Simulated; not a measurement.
## linear Au chain under tension and compression

Aim: how do moment and conductance of the linear Au chain follow its length?

The experiment to be reproduced. Gold chains pulled in break junctions under cryogenic vacuum at 4.2 K show an interatomic distance of 2.5 ± 0.2 Å and a conductance peak at 1 G0 (as cited by Thijssen et al., Phys. Rev. Lett. (2006), arXiv:cond-mat/0509376).

Method: DFT LDA, plane waves, PAW; relaxation of a chain's period, in the first sound run; inputs show where later runs differ.

## (1) Starting point

The cell holds 1 atom: 1 Au. Its edges and angles: a = 7.500 Å, b = 7.500 Å, c = 2.530 Å, α = 90.0°, β = 90.0°, γ = 90.0°. Vacuum lies along a and b. The structure's axis is c.

## (2) Relaxation of atoms and period

Band widths follow the bond lengths, so the chain is relaxed first. The atoms and the third cell vector are free; the box across stays fixed as vacuum. Moments are seeded so that a magnetic state can form if it lies lower. A Fermi-Dirac smearing is set since the result may be a metal. The pressure printed is a third of the stress's trace over the whole box, vacuum included; only the stress along the axis is relaxed.

File input.yaml:

```yaml
crystal:
  lattice:
    - [7.5, 0.0, 0.0]
    - [0.0, 7.5, 0.0]
    - [0.0, 0.0, 2.5296]
  atoms:
    - { symbol: Au, position: [0.5, 0.5, 0.0], spin: 0.5 }
magnetization:
  spin_polarized: true
kpoints:
  mp_grid: { grid: [1, 1, 32] }
scf:
  occupations: { method: fermi_dirac, width: 0.05 }
hamiltonian:
  xc: lda
relax:
  cell: { fix: [a, b, alpha, beta, gamma] }
  max_steps: 60
```

On the command line:

```console
$ dft run input.yaml --threads 4 --pin off --max-ram 8192MiB --backend cpu --events-out ev --progress --plain --runs-dir out
```

Numbers of over 12 decimals in the logs are rounded to 6 here.

Output:

```text
Engine: dft, aarch64-unknown-linux-gnu
Pseudopotentials: kind: paw
Pseudopotential: Au, paw, valence charge 19, recommended cutoff 420 eV (normal), Au.paw
Functional definition: SPW92
  exchange = slater_x
  correlation = pw_c
Crystal: 1 atoms, lattice volume = 142.290 Å³
Basis set: ecut = 420 eV, 2777 PW (Γ)
Bands: 14, of which v1, the nominal top of the filled ones, is band 10 counted from 1 (9 counted from 0)
Symmetry: 16 space group operations
Space group: P4/mmm (ITA 123), of the structure as read, at distance tolerance 5.2e-5 Å
Magnetic group: BNS 123.339 (UNI 999), of the structure as read, at distance tolerance 5.2e-5 Å
k-points: 17 of 32
Non-local potential: Au, projectors of the file, l = 0: 3, l = 1: 2, l = 2: 2, l = 3: 1
PAW form: soft (Blöchl's): semilocal exchange-correlation on the pseudo side does not see the compensation charge
PAW frozen core: Au, regenerated for the run's functional, and the local potential with it (the file was generated under x = pbe(κ = 0.804, μ = 0.219515), c = pbe(β = 0.066725))
PAW one-centre angular grid: Au, 590 points (default); XC on 64 Gauss nodes
Initial density: superposition of atomic densities (neutral atoms: chi_scale 0, normalization atom)
Starting moments: Σ|m| = 0.5 μB on 1 of 1 site
Initial wavefunctions: pseudopotential atomic-orbital guess
Functional: x = slater, c = lda
SCF iter   1: F=—  HF=-12862.926743 eV  |F-HF|=—  |Δ(HF+E_count)|=         —  Δρ=1.67e-2 (↑1.67e-2 ↓1.06e-2)  dr2=9.15e-1  dr2_m=5.85e-2  M=0.226 μB ∫|m|=0.238 μB  β_m=0.30  ethr=3.10e-3  ⟨swp⟩=5.6  Hψ=2543  notcnv=0
preconditioner: auto → LDOS  [metal: Δε(μ)=0.043 eV  Ē_g=7.973 eV  σ=0.050 eV  W_gap=0.21  n_scr=20 (ndim 8)  ℏωp=10.3 eV  f_vac=0.721  D(μ)=1.62/eV (n_scr^D=8)]
spin=Collinear: LDOS preconditioning applied to the charge; magnetization (m = ρ↑ − ρ↓) channel mixes plain (no charge-response kernel on spin).
SCF iter   2: F=—  HF=-12862.768117 eV  |F-HF|=—  |Δ(HF+E_count)|=   1.59e-1  Δρ=9.26e-3 (↑9.26e-3 ↓5.87e-3)  dr2=1.81e-1  dr2_m=3.62e-2  M=0.187 μB ∫|m|=0.197 μB  β_m=0.30  ethr=3.10e-3  ⟨swp⟩=2.0  Hψ=854  notcnv=0  defer=9
preconditioner: auto → Resta (q_TF=auto, 1.951 Å⁻¹)  ε∞=2.5  [insulator: Δε(μ)=0.152 eV  Ē_g=8.316 eV  σ=0.050 eV  W_gap=0.64  n_scr=20 (ndim 8)  ℏωp=10.3 eV  f_vac=0.723  D(μ)=1.31/eV (n_scr^D=8)  ε∞_Penn≈2.5  vacuum switching on, ρ_ref=5.0e-3 e/Å³]
spin=Collinear: Resta preconditioning applied to the charge; magnetization (m = ρ↑ − ρ↓) channel mixes plain (no charge-response kernel on spin).
SCF iter   3: F=—  HF=-12862.730162 eV  |F-HF|=—  |Δ(HF+E_count)|=   3.80e-2  Δρ=4.87e-3 (↑4.38e-3 ↓4.87e-3)  dr2=1.05e-2  dr2_m=2.31e-2  M=0.162 μB ∫|m|=0.166 μB  β_m=0.30  ethr=9.55e-4  ⟨swp⟩=2.1  Hψ=753  notcnv=0  defer=9
SCF iter   4: F=—  HF=-12862.736389 eV  |F-HF|=—  |Δ(HF+E_count)|=   6.23e-3  Δρ=4.58e-3 (↑3.01e-3 ↓4.58e-3)  dr2=1.05e-2  dr2_m=1.67e-2  M=0.132 μB ∫|m|=0.133 μB  β_m=0.30  ethr=5.55e-5  ⟨swp⟩=2.1  Hψ=1066  notcnv=0  defer=9
SCF iter   5: F=—  HF=-12862.735636 eV  |F-HF|=—  |Δ(HF+E_count)|=   7.52e-4  Δρ=2.52e-3 (↑2.52e-3 ↓2.37e-3)  dr2=1.64e-4  dr2_m=7.76e-3  M=0.135 μB ∫|m|=0.136 μB  β_m=0.30  ethr=5.55e-5  ⟨swp⟩=2.1  Hψ=624  notcnv=0  defer=9
SCF iter   6: F=—  HF=-12862.736692 eV  |F-HF|=—  |Δ(HF+E_count)|=   1.06e-3  Δρ=2.04e-3 (↑1.86e-3 ↓2.04e-3)  dr2=1.09e-4  dr2_m=4.93e-3  M=0.123 μB ∫|m|=0.124 μB  β_m=0.30  ethr=8.63e-7  ⟨swp⟩=2.1  Hψ=741  notcnv=0  defer=9
SCF iter   7: F=—  HF=-12862.737237 eV  |F-HF|=—  |Δ(HF+E_count)|=   5.45e-4  Δρ=1.54e-3 (↑1.51e-3 ↓1.54e-3)  dr2=3.46e-6  dr2_m=3.04e-3  M=0.115 μB ∫|m|=0.115 μB  β_m=0.30  ethr=5.72e-7  ⟨swp⟩=1.5  Hψ=554  notcnv=0  defer=9
Mixer restart at iter 7: flushing history
spin-set hold released at iteration 7 (site moments contracting): the magnetisation degrees of freedom join the quasi-Newton model from the next iteration; the mixer history was flushed
SCF iter   8: F=—  HF=-12862.737616 eV  |F-HF|=—  |Δ(HF+E_count)|=   3.79e-4  Δρ=1.26e-3 (↑1.22e-3 ↓1.26e-3)  dr2=3.63e-6  dr2_m=2.01e-3  M=0.106 μB ∫|m|=0.107 μB  β_m=0.53  ethr=1.82e-8  ⟨swp⟩=2.5  Hψ=825  notcnv=0  defer=9
SCF iter   9: F=—  HF=-12862.738453 eV  |F-HF|=—  |Δ(HF+E_count)|=   8.37e-4  Δρ=5.02e-4 (↑5.02e-4 ↓4.62e-4)  dr2=4.01e-6  dr2_m=3.03e-4  M=0.069 μB ∫|m|=0.070 μB  β_m=0.82  ethr=1.82e-8  ⟨swp⟩=3.2  Hψ=975  notcnv=0  defer=9
SCF iter  10: F=—  HF=-12862.738800 eV  |F-HF|=—  |Δ(HF+E_count)|=   3.47e-4  Δρ=3.31e-4 (↑1.08e-4 ↓3.31e-4)  dr2=1.81e-4  dr2_m=4.20e-5  M=0.030 μB ∫|m|=0.030 μB  β_m=0.72  ethr=1.82e-8  ⟨swp⟩=3.2  Hψ=954  notcnv=0  defer=9
SCF iter  11: F=—  HF=-12862.738809 eV  |F-HF|=—  |Δ(HF+E_count)|=   8.05e-6  Δρ=2.38e-4 (↑2.38e-4 ↓8.73e-5)  dr2=9.76e-5  dr2_m=2.18e-5  M=0.024 μB ∫|m|=0.024 μB  β_m=0.62  ethr=1.82e-8  ⟨swp⟩=3.0  Hψ=986  notcnv=0  defer=9
SCF iter  12: F=—  HF=-12862.738825 eV  |F-HF|=—  |Δ(HF+E_count)|=   1.69e-5  Δρ=9.37e-5 (↑9.37e-5 ↓3.24e-5)  dr2=1.52e-5  dr2_m=3.27e-6  M=0.009 μB ∫|m|=0.009 μB  β_m=0.73  ethr=1.82e-8  ⟨swp⟩=2.5  Hψ=860  notcnv=0  defer=9
SCF iter  13: F=—  HF=-12862.738828 eV  |F-HF|=—  |Δ(HF+E_count)|=   2.68e-6  Δρ=1.82e-5 (↑1.82e-5 ↓5.75e-6)  dr2=6.13e-7  dr2_m=1.10e-7  M=0.002 μB ∫|m|=0.002 μB  β_m=0.84  ethr=1.82e-8  ⟨swp⟩=2.0  Hψ=749  notcnv=0  defer=9
SCF iter  14: F=—  HF=-12862.738828 eV  |F-HF|=—  |Δ(HF+E_count)|=   6.95e-8  Δρ=1.59e-6 (↑1.59e-6 ↓6.50e-7)  dr2=5.96e-9  dr2_m=7.40e-10  M=0.000 μB ∫|m|=0.000 μB  β_m=0.85  ethr=5.26e-10  ⟨swp⟩=2.6  Hψ=1668  notcnv=0
SCF iter  15: F=-12862.738828 eV  HF=-12862.738828 eV  |F-HF|=9.09e-12  |Δ(HF+E_count)|=  7.09e-11  Δρ=4.63e-8 (↑4.63e-8 ↓3.15e-8)  dr2=9.56e-12  dr2_m=7.58e-13  M=-0.000 μB ∫|m|=0.000 μB  ethr=3.14e-11  ⟨swp⟩=3.0  Hψ=1106  notcnv=0
WARN: the starting moments were not kept: the SCF closed with an absolute magnetisation of 2.0e-6 μB, where they sum to 0.5 μB in size (1 site). That is at most 0.1 of that sum. Measured as dr2_m measures the in/out step, that magnetisation stands 2.7e-12 eV from none, at or under the dr2_threshold of 1.0e-7 eV: it is no larger than a step whose dr2_m would equal this threshold. The system may hold no moment; this SC [...]
SCF 1 converged in 15 iterations: F = -12862.738828 eV  dr2 = 9.56e-12
  greatest PAW one-centre occupation: 1.002 electrons in one spin orbital (limit 2), on the Au atom at site 0 (counted from 0), in its partial waves of l = 0
[...]
spin=Collinear: LDOS preconditioning applied to the charge; magnetization (m = ρ↑ − ρ↓) channel mixes plain (no charge-response kernel on spin).
SCF iter   2: F=—  HF=-12862.746072 eV  |F-HF|=—  |Δ(HF+E_count)|=   3.96e-6  Δρ=3.06e-5 (↑3.06e-5 ↓2.74e-5)  dr2=4.10e-6  dr2_m=2.43e-8  M=0.000 μB ∫|m|=0.000 μB  β_m=0.45  ethr=8.23e-8  ⟨swp⟩=1.0  Hψ=476  notcnv=0
SCF iter   3: F=—  HF=-12862.746062 eV  |F-HF|=—  |Δ(HF+E_count)|=   1.05e-5  Δρ=7.27e-6 (↑7.27e-6 ↓5.85e-6)  dr2=2.32e-7  dr2_m=4.48e-9  M=0.000 μB ∫|m|=0.000 μB  β_m=0.52  ethr=2.16e-8  ⟨swp⟩=1.7  Hψ=600  notcnv=0
SCF iter   4: F=—  HF=-12862.746062 eV  |F-HF|=—  |Δ(HF+E_count)|=   7.14e-8  Δρ=2.11e-6 (↑2.11e-6 ↓2.05e-6)  dr2=1.08e-8  dr2_m=1.13e-9  M=0.000 μB ∫|m|=0.000 μB  β_m=0.67  ethr=1.22e-9  ⟨swp⟩=1.9  Hψ=605  notcnv=0
iter 5 did not close the SCF: its close was put off for a magnetic moment that had not settled (scf_convergence_deferred on its scf_iter line)
SCF iter   5: F=-12862.746062 eV  HF=-12862.746062 eV  |F-HF|=6.33e-10  |Δ(HF+E_count)|=   3.75e-8  Δρ=8.34e-7 (↑8.34e-7 ↓7.68e-7)  dr2=2.57e-10  dr2_m=6.95e-10  M=0.000 μB ∫|m|=0.000 μB  β_m=0.83  ethr=4.83e-11  ⟨swp⟩=4.0  Hψ=1376  notcnv=0
iter 6 did not close the SCF: its close was put off for a magnetic moment that had not settled (scf_convergence_deferred on its scf_iter line)
SCF iter   6: F=-12862.746062 eV  HF=-12862.746062 eV  |F-HF|=1.76e-10  |Δ(HF+E_count)|=   1.02e-9  Δρ=5.74e-7 (↑5.74e-7 ↓5.43e-7)  dr2=1.75e-11  dr2_m=3.89e-10  M=0.000 μB ∫|m|=0.000 μB  β_m=0.92  ethr=1.35e-12  ⟨swp⟩=1.6  Hψ=1383  notcnv=0
SCF iter   7: F=-12862.746062 eV  HF=-12862.746062 eV  |F-HF|=1.47e-10  |Δ(HF+E_count)|=  7.69e-10  Δρ=2.09e-7 (↑1.45e-7 ↓2.09e-7)  dr2=1.79e-10  dr2_m=3.31e-12  M=0.000 μB ∫|m|=0.000 μB  ethr=1.00e-12  ⟨swp⟩=1.3  Hψ=1426  notcnv=0
the starting moments were not kept: the SCF closed with an absolute magnetisation of 9.7e-6 μB, where they sum to 0.5 μB in size (1 site). That is at most 0.1 of that sum. Measured as dr2_m measures the in/out step, that magnetisation stands 6.2e-11 eV from none, at or under the dr2_threshold of 9.2e-9 eV: it is no larger than a step whose dr2_m would equal this threshold.
SCF 3 converged in 7 iterations: F = -12862.746062 eV  dr2 = 1.79e-10
relax step   3: F+E_penalty+E_count = -12862.74606192 eV  Δ(F+E_penalty+E_count) = -2.743e-5 eV  max|allowed force component| = 0.000e0 eV/Å  Δτ_max = 0.0000 Å  P = -0.052 GPa  Ω = 140.060 Å³  energy of the carried Pulay correction = +7.882e-5 eV  fix = [a, b, alpha, beta, gamma]  reactions: a -0.082, b -0.082 GPa  (7 SCF iters, dr2 threshold 9.18e-9 eV, accepted)
Initial wavefunctions: pseudopotential atomic-orbital guess (no wavefunctions were taken with the density)
iter 1 solved again at ethr=4.73e-7 eV; its pass at ethr=3.10e-3 eV (dr2=8.99e-5 eV) is discarded
SCF iter   1: F=—  HF=-12862.745975 eV  |F-HF|=—  |Δ(HF+E_count)|=         —  Δρ=8.95e-6 (↑8.95e-6 ↓8.93e-6)  dr2=7.65e-8  dr2_m=4.13e-12  M=0.000 μB ∫|m|=0.000 μB  β_m=0.30  ethr=4.73e-7  ⟨swp⟩=3.1  Hψ=3986  notcnv=0
eigensolver tolerance schedule: the retry pair's looser diagonalisation over-reported the residual by 1174.21 of it (diagonalisation noise at 0.22 of the residual, at the tolerance the schedule requests for it); recorded, not acted on — ethr = c·dr2/N_el stays at c = 1.0e-1
preconditioner: auto → LDOS  [metal: Δε(μ)=0.056 eV  Ē_g=8.792 eV  σ=0.050 eV  W_gap=0.27  n_scr=20 (ndim 8)  ℏωp=10.4 eV  f_vac=0.726  D(μ)=2.30/eV (n_scr^D=12)]
spin=Collinear: LDOS preconditioning applied to the charge; magnetization (m = ρ↑ − ρ↓) channel mixes plain (no charge-response kernel on spin).
SCF iter   2: F=—  HF=-12862.745975 eV  |F-HF|=—  |Δ(HF+E_count)|=   8.99e-8  Δρ=6.03e-6 (↑6.03e-6 ↓6.00e-6)  dr2=2.81e-8  dr2_m=2.77e-12  M=0.000 μB ∫|m|=0.000 μB  β_m=0.49  ethr=4.03e-10  ⟨swp⟩=2.5  Hψ=778  notcnv=0
SCF iter   3: F=—  HF=-12862.745975 eV  |F-HF|=—  |Δ(HF+E_count)|=   3.67e-9  Δρ=1.62e-6 (↑1.62e-6 ↓1.61e-6)  dr2=1.89e-9  dr2_m=1.92e-12  M=0.000 μB ∫|m|=0.000 μB  β_m=0.53  ethr=1.48e-10  ⟨swp⟩=2.1  Hψ=708  notcnv=0
SCF iter   4: F=—  HF=-12862.745975 eV  |F-HF|=—  |Δ(HF+E_count)|=   1.18e-9  Δρ=2.86e-7 (↑2.57e-7 ↓2.86e-7)  dr2=1.36e-10  dr2_m=1.46e-12  M=0.000 μB ∫|m|=0.000 μB  β_m=0.71  ethr=9.95e-12  ⟨swp⟩=2.7  Hψ=753  notcnv=0
SCF iter   5: F=-12862.745975 eV  HF=-12862.745975 eV  |F-HF|=0.00e0  |Δ(HF+E_count)|=  7.09e-11  Δρ=4.12e-8 (↑2.60e-8 ↓4.12e-8)  dr2=1.32e-12  dr2_m=9.52e-13  M=0.000 μB ∫|m|=0.000 μB  ethr=1.00e-12  ⟨swp⟩=3.8  Hψ=2011  notcnv=0
the starting moments were not kept: the SCF closed with an absolute magnetisation of 5.6e-6 μB, where they sum to 0.5 μB in size (1 site). That is at most 0.1 of that sum.
SCF 4 converged in 5 iterations: F = -12862.745975 eV  dr2 = 1.32e-12
relax step   4: F+E_penalty+E_count = -12862.74597531 eV  Δ(F+E_penalty+E_count) = +8.661e-5 eV  max|allowed force component| = 0.000e0 eV/Å  Δτ_max = 0.0000 Å  P = -0.052 GPa  Ω = 140.060 Å³  fix = [a, b, alpha, beta, gamma]  reactions: a -0.082, b -0.082 GPa  stress off target by 8.02e-3 GPa on what of the cell is left free  SCF on the basis re-selected at this cell (its energy is not comparable with the rows above)  (5 SCF iters)
basis re-selected at this cell: Δ(F+E_penalty+E_count) = +8.661e-5 eV, ΔP = +0.000 GPa vs the last step (what re-selecting the basis moved, of the pressure what is left beyond the Pulay correction that the steps carried, after the strain that the cell walked since its last selection, with what the two solves' SCF thresholds leave and, on support functions, any second-order correction that the steps lacked; it is no measure of the basis error at this ecutwfc). This SCF's stress stands 8.02e-3 GPa from its target on what of the cell is left free (relax.cell.stress_tol is 5.00e-2 GPa) and its largest allowed force component is 0.00e0 eV/Å (relax.f_tol is 1.00e-2 eV/Å): [rest of the remark cut]
SCF converged after 5 iterations
Magnetization: 0.0000 μB (9.5000 up, 9.5000 down)
Absolute magnetization: 0.0000 μB (∫|ρ↑−ρ↓|, with the PAW one-centre terms)
Spin contamination: 0.0000 ħ² per cell (⟨S²⟩ above its minimum at these occupations)
Per-site moments (μB) at R_I (Å): [(5.094094510645169e-6, 1.027106)]
Free energy (F): -12862.745975 eV
Harris-Foulkes:  -12862.745975 eV  (|F-HF|=0.00e0)
Internal energy: -12862.728187 eV  (E = F + TS)
E sigma→0 (E₀):  -12862.737081 eV
Entropy (-TS):   -0.017788 eV (-17.788 meV/atom)
Fermi energy:    -3.675407 eV
--- Per-component energies (eV) ---
  E_band       = -624.126412
  E_kinetic    = 605.912246
  E_local      = -5781.837465  (includes V_loc(G=0)·N_el)
  E_nonlocal   = 82.040525
  E_hartree    = 2555.446490
  E_xc         = -224.145316
  E_vxc        = -271.641999  (∫ρ·V_xc dr)
  E_paw        = -9424.618561  (= ΣΔE_a)
  E_vpaw       = -369.493926  (= ΣTr[D̂ρ^β])
  E_aug_tail   = 0.001300  (compensation charges beyond the density's cutoff)
  E_ewald      = -676.050123
  E_core_change = 0.522718  (= ΣΔE_core)
  E_smearing   = -0.017788  (= −TS)
  E_closure    = -0.000000  (closes the sum)
  Σ components = -12862.745975   (vs F -12862.745975, Δ=0.00e0)
--- Forces (eV/Å), atoms counted from 1 ---
  atom   1  Au     0.00000000     0.00000000     0.00000000
  max |Σ_I F_I| component: 1.77e-28 eV/Å
--- Stress (GPa, compression-positive) ---
       -0.081888       0.000000       0.000000
        0.000000      -0.081888       0.000000
        0.000000       0.000000       0.008023
  P = ⅓ Tr σ = -0.0519 GPa (-0.519 kbar)
--- Relaxed structure (3 steps of the walk, 3 accepted, 1 SCFs on fresh bases) ---
  F+E_penalty+E_count = -12862.74597531 eV   max|allowed force component| = 0.000e0 eV/Å   (the final SCF, on the basis selected at the relaxed cell)
  cell:  # Å, volume = 140.0599 Å³
    - [7.5, 0.0, 0.0]
    - [0.0, 7.5, 0.0]
    - [0.0, 0.0, 2.489954]
  atoms:
    - { symbol: Au, position: [0.5, 0.5, 0.0] }
```

The job ended after 5.4 s (4 threads of Arm Neoverse V1, shared host; peak memory 0.37 GiB; 20 s of CPU time).

Step by step:

```
step  energy less that of the first step (eV)  largest force component (eV/Å)  pressure (GPa)  volume (Å³)
   1                                   0.0000                          0.0000           -0.39       142.29
   2                                  -0.0072                          0.0000           -0.07       140.20
   3                                  -0.0072                          0.0000           -0.05       140.06
  4*                                  -0.0071                          0.0000           -0.05       140.06
```

Relaxation steps marked * repeat the geometry before them on a plane-wave basis chosen anew for their cell, so energy and pressure can jump there.

```
cell as run  before  after  change
      c (Å)   2.530  2.490  -1.6 %
```

Final coordinates:

```cif
data_structure
_symmetry_space_group_name_H-M 'P 1'
_symmetry_Int_Tables_number 1
_cell_length_a 7.5000
_cell_length_b 7.5000
_cell_length_c 2.4900
_cell_angle_alpha 90.000
_cell_angle_beta 90.000
_cell_angle_gamma 90.000
_cell_volume 140.06
loop_
_atom_site_label
_atom_site_type_symbol
_atom_site_fract_x
_atom_site_fract_y
_atom_site_fract_z
_atom_site_occupancy
Au1 Au 0.50000 0.50000 0.00000 1
```

Numbers from this step:

* energy at zero smearing: -12862.7371 eV
* cell length along the wire: 2.490 Å

The cell's length comes to 2.490 Å with no moment.

(Continued in part 2 of 3.)

[Logs are printed without paths, hosts, clocks, repeated set-up lines and the standing remarks that a program may print on its own settings, such as how far it seeks lower states.]

[Hosts, paths, dates, database ids (printed as entryN), source tags and the programs' standing remarks are cut or masked in the printed files.]
